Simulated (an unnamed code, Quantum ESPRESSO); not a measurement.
# NiTe2 (Melonite): zone-centre phonons

Wanted: the vibrations of NiTe2 (Melonite) at Γ, by two programs.

Main program and level: Quantum ESPRESSO 7.5; DFT LDA, scalar-relativistic, plane waves, GBRV ultrasoft pseudopotentials.

Experimental background.

“Topological Type-II Dirac Fermions Approaching the Fermi Level in a Transition Metal Dichalcogenide NiTe2” (2018, arxiv:1808.07610) reports for NiTe2, CdI2-type trigonal (1T), by powder XRD, Rietveld (crystals grown from Te solution, 300 K): lattice constant a (a from Rietveld refinement) 3.855 ± 0.0009 Å; Raman mode (Eg (tentative assignment)) about 76 cm⁻¹ [tentative assignment: paper says the peak is probably the Eg mode].

The database entry behind the starting cell differs from later determinations by our own check (c about 0.7 % long), so it need not match the best structure at ambient conditions.

### 1. The starting structure

The structure is trigonal, space group P-3m1 (No. 164). The conventional cell has a = 3.861 Å, b = 3.861 Å, c = 5.297 Å, α = 90.00°, β = 90.00°, γ = 120.00°. Nearest to Ni lie 6 Te at 2.59 Å. Te has 3 Ni at 2.59 Å nearest. Farther neighbours and most contacts between anions are not listed.

As a file:

```
Ni Te
1.0
     3.86100    0.00000    0.00000
    -1.93050    3.34372    0.00000
     0.00000    0.00000    5.29700
Ni Te
1 2
Direct
  0.00000 0.00000 0.00000
  0.33333 0.66667 0.25000
  0.66667 0.33333 0.75000
```

### 2. A probe with smearing

Before anything dear is run, a loose run with smearing shows whether this is a metal and how far the cell is from rest.

The input, probe.in:

```
&control
   calculation = 'scf'
   prefix = 'x'
   outdir = './tmp'
   pseudo_dir = './pseudo'
   tprnfor = .true.
   tstress = .true.
   verbosity = 'high'
/
&system
   ibrav = 4
   celldm(1) = 7.29623257
   celldm(3) = 1.37192437
   nat = 3
   ntyp = 2
   ecutwfc = 45.0
   ecutrho = 270.0
   occupations = 'smearing'
   smearing = 'gaussian'
   degauss = 0.01
/
&electrons
   conv_thr = 1.0d-07
   mixing_beta = 0.7
   electron_maxstep = 100
/
ATOMIC_SPECIES
 Ni     58.6934  Ni.upf
 Te    127.6000  Te.upf
ATOMIC_POSITIONS crystal
 Ni     0.000000000   0.000000000   0.000000000
 Te     0.333333330   0.666666670   0.250000000
 Te     0.666666670   0.333333330   0.750000000
K_POINTS automatic
 6 6 4 0 0 0
```

On the command line:

```sh
$ OMP_NUM_THREADS=1 mpirun -n 4 pw.x -nk 4 -in probe.in > probe.out
```

Log:

```text
[banners, grids, parts of the stress and lines that vanish by symmetry left out]
Program PWSCF v.7.5
     bravais-lattice index     =            4
     lattice parameter (alat)  =       7.2962  a.u.
[...]
kinetic-energy cutoff     =      45.0000  Ry
     charge density cutoff     =     270.0000  Ry
     scf convergence threshold =      1.0E-07
[...]
Exchange-correlation= SLA  PZ   NOGX NOGC
                           (   1   1   0   0   0   0   0)
[...]
12 Sym. Ops., with inversion, found
[...]
(     0          1          0      )
                  (     0          0          1      )
[...]
(  0.0000000  1.0000000  0.0000000 )
                  (  0.0000000  0.0000000  1.0000000 )
[...]
(    -1         -1          0      )
                  (     0          0         -1      )
[...]
(    -1          0          0      )
                  (     0          0          1      )
[...]
( -0.8660254 -0.5000000  0.0000000 )
                  (  0.0000000  0.0000000  1.0000000 )
[...]
number of k points=    24  Gaussian smearing, width (Ry)=  0.0100
[...]
End of self-consistent calculation
[...]
the Fermi energy is     9.2010 ev
!    total energy              =    -396.33042093 Ry
[...]
convergence has been achieved in  22 iterations
[...]
atom    1 type  1   force =    -0.00000000    0.00000000    0.00000000
     atom    2 type  2   force =     0.00000000    0.00000000   -0.01105064
     atom    3 type  2   force =     0.00000000    0.00000000    0.01105064
[...]
Total force =     0.015628     Total SCF correction =     0.000069
[...]
total   stress  (Ry/bohr**3)                   (kbar)     P=      -46.29
[...]
XML data file, charge density, pseudopotentials, collected wavefunctions

   JOB DONE.
```

It took 8.2 s on 4 MPI ranks of Arm Neoverse V2, shared host.

This step gave:

- volume per atom: 22.79 Å³
- pressure: -4.629 GPa
- gap on the k-mesh: 0 eV

No gap opens on this mesh, so smearing is kept; the start stands at -4.6 GPa.

### 3. Relaxation

The relaxation runs at a cutoff a fifth above that of the response, since stress converges more slowly with the basis than frequencies do. Forces and stress are brought to rest with tight thresholds.

The input, relax.in:

```
&control
   calculation = 'vc-relax'
   prefix = 'x'
   outdir = './tmp'
   pseudo_dir = './pseudo'
   tprnfor = .true.
   tstress = .true.
   forc_conv_thr = 2.0d-05
   etot_conv_thr = 1.0d-07
   nstep = 40
/
&system
   ibrav = 4
   celldm(1) = 7.29623257
   celldm(3) = 1.37192437
   nat = 3
   ntyp = 2
   ecutwfc = 54
   ecutrho = 324.0
   occupations = 'smearing'
   smearing = 'mv'
   degauss = 0.02
/
&electrons
   conv_thr = 1.0d-11
   mixing_beta = 0.7
   electron_maxstep = 100
/
&ions
/
&cell
   press_conv_thr = 0.2
/
ATOMIC_SPECIES
 Ni     58.6934  Ni.upf
 Te    127.6000  Te.upf
ATOMIC_POSITIONS crystal
 Ni     0.000000000   0.000000000   0.000000000
 Te     0.333333330   0.666666670   0.250000000
 Te     0.666666670   0.333333330   0.750000000
K_POINTS automatic
 12 12 8 0 0 0
```

On the command line:

```sh
$ OMP_NUM_THREADS=1 mpirun -n 4 pw.x -nk 4 -in relax.in > relax.out
```

Log:

```text
[banners, grids, parts of the stress and lines that vanish by symmetry left out]
[banner, memory and clock lines left out]
Program PWSCF v.7.5

[...]
kinetic-energy cutoff     =      54.0000  Ry
     charge density cutoff     =     324.0000  Ry
     scf convergence threshold =      1.0E-11
[...]
energy convergence thresh.=      1.0E-07
     force convergence thresh. =      2.0E-05
     press convergence thresh. =      2.0E-01
     Exchange-correlation= SLA  PZ   NOGX NOGC
                           (   1   1   0   0   0   0   0)
[...]
12 Sym. Ops., with inversion, found
[...]
number of k points=   131  Marzari-Vanderbilt smearing, width (Ry)=  0.0200
[...]
End of self-consistent calculation
[...]
the Fermi energy is     9.1691 ev
!    total energy              =    -396.32993464 Ry
[...]
convergence has been achieved in  25 iterations
[...]
atom    1 type  1   force =    -0.00000000    0.00000000    0.00000000
     atom    2 type  2   force =     0.00000000    0.00000000   -0.01021686
     atom    3 type  2   force =    -0.00000000   -0.00000000    0.01021686
     Total force =     0.014449     Total SCF correction =     0.000000
[...]
total   stress  (Ry/bohr**3)                   (kbar)     P=      -43.89
[...]
number of bfgs steps    =   0
[...]
CELL_PARAMETERS (alat=  7.29623257)
[...]
ATOMIC_POSITIONS (crystal)
Ni              -0.0000000000        0.0000000000        0.0000000000
Te               0.3333333300        0.6666666700        0.2489793228
Te               0.6666666700        0.3333333300        0.7510206772
[...]
New effective cutoffs (rho, wfc):  329.00   54.87
[...]
End of self-consistent calculation
[...]
the Fermi energy is     9.5270 ev
!    total energy              =    -396.33243815 Ry
[...]
convergence has been achieved in  10 iterations
[...]
atom    1 type  1   force =     0.00000000    0.00000000    0.00000000
     atom    2 type  2   force =    -0.00000000    0.00000000   -0.00219528
     atom    3 type  2   force =     0.00000000    0.00000000    0.00219528
     Total force =     0.003105     Total SCF correction =     0.000001
[...]
total   stress  (Ry/bohr**3)                   (kbar)     P=      -23.76
[...]
number of bfgs steps    =   1
[...]
CELL_PARAMETERS (alat=  7.29623257)
[...]
ATOMIC_POSITIONS (crystal)
Ni              -0.0000000000        0.0000000000        0.0000000000
[...]
New effective cutoffs (rho, wfc):  335.64   56.00
[...]
End of self-consistent calculation
[...]
the Fermi energy is     9.9433 ev
!    total energy              =    -396.33335986 Ry
[...]
convergence has been achieved in  10 iterations
[...]
atom    1 type  1   force =     0.00000000    0.00000000    0.00000000
     atom    2 type  2   force =     0.00000000    0.00000000    0.00675294
     atom    3 type  2   force =    -0.00000000    0.00000000   -0.00675294
     Total force =     0.009550     Total SCF correction =     0.000000
[...]
total   stress  (Ry/bohr**3)                   (kbar)     P=        0.84
[...]
number of bfgs steps    =   2
[...]
CELL_PARAMETERS (alat=  7.29623257)
[...]
ATOMIC_POSITIONS (crystal)
[...]
New effective cutoffs (rho, wfc):  336.37   56.14
[...]
the Fermi energy is    10.1492 ev
!    total energy              =    -396.33401180 Ry
[...]
convergence has been achieved in   9 iterations
[...]
Total force =     0.001092     Total SCF correction =     0.000000
[...]
total   stress  (Ry/bohr**3)                   (kbar)     P=        0.06
[...]
number of bfgs steps    =   9
[...]
the Fermi energy is    10.1441 ev
!    total energy              =    -396.33401593 Ry
[...]
convergence has been achieved in   8 iterations
[...]
Total force =     0.000591     Total SCF correction =     0.000001
[...]
total   stress  (Ry/bohr**3)                   (kbar)     P=       -0.13
[...]
number of bfgs steps    =  10
[...]
New effective cutoffs (rho, wfc):  348.63   58.46
[...]
the Fermi energy is    10.1410 ev
!    total energy              =    -396.33401675 Ry
[...]
convergence has been achieved in   7 iterations
[...]
atom    2 type  2   force =    -0.00000000   -0.00000000   -0.00009014
     atom    3 type  2   force =     0.00000000    0.00000000    0.00009014
     Total force =     0.000127     Total SCF correction =     0.000001
[...]
total   stress  (Ry/bohr**3)                   (kbar)     P=       -0.10
[...]
number of bfgs steps    =  11
[...]
CELL_PARAMETERS (alat=  7.29623257)
[...]
ATOMIC_POSITIONS (crystal)
[...]
New effective cutoffs (rho, wfc):  348.58   58.45
[...]
End of self-consistent calculation
[...]
the Fermi energy is    10.1411 ev
!    total energy              =    -396.33401680 Ry
[...]
convergence has been achieved in   6 iterations
[...]
atom    1 type  1   force =     0.00000000    0.00000000    0.00000000
     atom    2 type  2   force =    -0.00000000   -0.00000000   -0.00000749
     atom    3 type  2   force =     0.00000000    0.00000000    0.00000749
     Total force =     0.000011     Total SCF correction =     0.000000
[...]
total   stress  (Ry/bohr**3)                   (kbar)     P=       -0.02
[...]
bfgs converged in  13 scf cycles and  12 bfgs steps
[...]
End of BFGS Geometry Optimization
     Final enthalpy           =    -396.3340168003 Ry
     File ./tmp/x.bfgs deleted, as requested
[...]
CELL_PARAMETERS (alat=  7.29623257)
[...]
ATOMIC_POSITIONS (crystal)
[...]
Te               0.3333333300        0.6666666700        0.2544495768
Te               0.6666666700        0.3333333300        0.7455504232
[...]
Final scf calculation at the relaxed structure.
[...]
kinetic-energy cutoff     =      54.0000  Ry
     charge density cutoff     =     324.0000  Ry
     scf convergence threshold =      4.5E-13
[...]
press convergence thresh. =      2.0E-01
     Exchange-correlation= SLA  PZ   NOGX NOGC
                           (   1   1   0   0   0   0   0)
[...]
12 Sym. Ops., with inversion, found
[...]
number of k points=   131  Marzari-Vanderbilt smearing, width (Ry)=  0.0200
[...]
c_bands:  1 eigenvalues not converged
     c_bands:  1 eigenvalues not converged
     c_bands:  1 eigenvalues not converged
     c_bands:  1 eigenvalues not converged
[...]
c_bands:  1 eigenvalues not converged
     c_bands:  1 eigenvalues not converged
[...]
End of self-consistent calculation
[...]
the Fermi energy is    10.1412 ev
!    total energy              =    -396.33392401 Ry
[...]
convergence has been achieved in  24 iterations
[...]
atom    1 type  1   force =     0.00000000    0.00000000    0.00000000
     atom    2 type  2   force =     0.00000000   -0.00000000   -0.00000690
     atom    3 type  2   force =     0.00000000    0.00000000    0.00000690
     Total force =     0.000010     Total SCF correction =     0.000000
[...]
total   stress  (Ry/bohr**3)                   (kbar)     P=       -0.07
[...]
XML data file, charge density, pseudopotentials, collected wavefunctions
```

It took 6.6 min on 4 MPI ranks.

The steps of the relaxation:

```csv
step,energy less that of the first step (eV),largest force (eV/Å),pressure (GPa),volume (Å³)
1,0.0000,0.2627,-4.39,68.38
2,-0.0341,0.0564,-2.38,66.87
3,-0.0466,0.1736,0.08,65.17
4,-0.0480,0.1484,-0.01,65.13
5,-0.0497,0.1244,-0.03,65.03
6,-0.0517,0.0957,-0.02,64.86
7,-0.0539,0.0546,0.01,64.62
8,-0.0553,0.0076,0.05,64.28
9,-0.0554,0.0198,0.03,64.24
10,-0.0555,0.0199,0.01,64.25
11,-0.0555,0.0107,-0.01,64.27
12,-0.0555,0.0023,-0.01,64.29
13,-0.0555,0.0002,0.00,64.29
14,-0.0543,0.0002,-0.01,64.29
```

| conventional cell, symmetrised | before | after | change |
| --- | --- | --- | --- |
| a (Å) | 3.861 | 3.819 | -1.1 % |
| b (Å) | 3.861 | 3.819 | -1.1 % |
| c (Å) | 5.297 | 5.089 | -3.9 % |
| volume (Å³/atom) | 22.79 | 21.43 | -6.0 % |

The atoms that moved most (Å, as changes of fractional coordinates times the final cell):

| atom | dx | dy | dz | length |
| --- | --- | --- | --- | --- |
| Te3 | 0.000 | 0.000 | -0.023 | 0.023 |
| Te2 | 0.000 | 0.000 | 0.023 | 0.023 |

Final coordinates:

```
CELL_PARAMETERS angstrom
3.81925 0.00000 0.00000
-1.90962 3.30756 0.00000
0.00000 0.00000 5.08895
ATOMIC_POSITIONS crystal
Ni 0.00000 0.00000 0.00000
Te 0.33333 0.66667 0.25445
Te 0.66667 0.33333 0.74555
```

The last row of the table of steps is pw.x's closing run on a basis chosen anew for the final cell, so its energy can jump.

Numbers from this step:

- volume per atom: 21.43 Å³
- pressure: -0.007000 GPa

The volume changes by -6.0 % from the cell with which this run began.

### 4. Self-consistent run for the response

The response is built on this ground state, so it is converged far tighter than an energy would need. Smearing stays on, as the first look found no gap above 0.3 eV.

The input, scf.in:

```
&control
   calculation = 'scf'
   prefix = 'x'
   outdir = './tmp'
   pseudo_dir = './pseudo'
   tprnfor = .true.
   tstress = .true.
/
&system
   ibrav = 4
   celldm(1) = 7.21732946
   celldm(3) = 1.33244844
   nat = 3
   ntyp = 2
   ecutwfc = 45.0
   ecutrho = 270.0
   occupations = 'smearing'
   smearing = 'mv'
   degauss = 0.02
/
&electrons
   conv_thr = 1.0d-12
   mixing_beta = 0.7
   electron_maxstep = 100
/
ATOMIC_SPECIES
 Ni     58.6934  Ni.upf
 Te    127.6000  Te.upf
ATOMIC_POSITIONS crystal
 Ni     0.000000000   0.000000000   0.000000000
 Te     0.333333333   0.666666667   0.254449577
 Te     0.666666667   0.333333333   0.745550423
K_POINTS automatic
 12 12 8 0 0 0
```

On the command line:

```sh
$ OMP_NUM_THREADS=1 mpirun -n 4 pw.x -nk 4 -in scf.in > scf.out
```

Log:

```text
[banners, grids, parts of the stress and lines that vanish by symmetry left out]
[banner, memory and clock lines left out]
Program PWSCF v.7.5

[...]
kinetic-energy cutoff     =      45.0000  Ry
     charge density cutoff     =     270.0000  Ry
     scf convergence threshold =      1.0E-12
[...]
Exchange-correlation= SLA  PZ   NOGX NOGC
                           (   1   1   0   0   0   0   0)
[...]
12 Sym. Ops., with inversion, found
[...]
number of k points=   131  Marzari-Vanderbilt smearing, width (Ry)=  0.0200
[...]
End of self-consistent calculation
[...]
the Fermi energy is    10.1413 ev
!    total energy              =    -396.33367171 Ry
[...]
convergence has been achieved in  24 iterations
[...]
atom    1 type  1   force =     0.00000000    0.00000000    0.00000000
     atom    2 type  2   force =    -0.00000000   -0.00000000    0.00001867
     atom    3 type  2   force =     0.00000000    0.00000000   -0.00001867
     Total force =     0.000026     Total SCF correction =     0.000000
[...]
total   stress  (Ry/bohr**3)                   (kbar)     P=       -0.04
[...]
XML data file, charge density, pseudopotentials, collected wavefunctions
```

Wall time 37 s (4 MPI ranks); 2.4 min of CPU time.

Read from the output:

```yaml
pressure: -0.003667 GPa
```

The cell stands at -0.0037 GPa, close enough for phonons.

(Part 1 of 3 ends here.)

[Host names and launcher messages were left out of these logs when they were recorded.]

[Logs are printed without paths, hosts, clocks, repeated set-up lines and the standing remarks that a program may print on its own settings, such as how far it seeks lower states.]

[Hosts, paths, dates, database ids (printed as entryN), source tags and the programs' standing remarks are cut or masked in the printed files.]
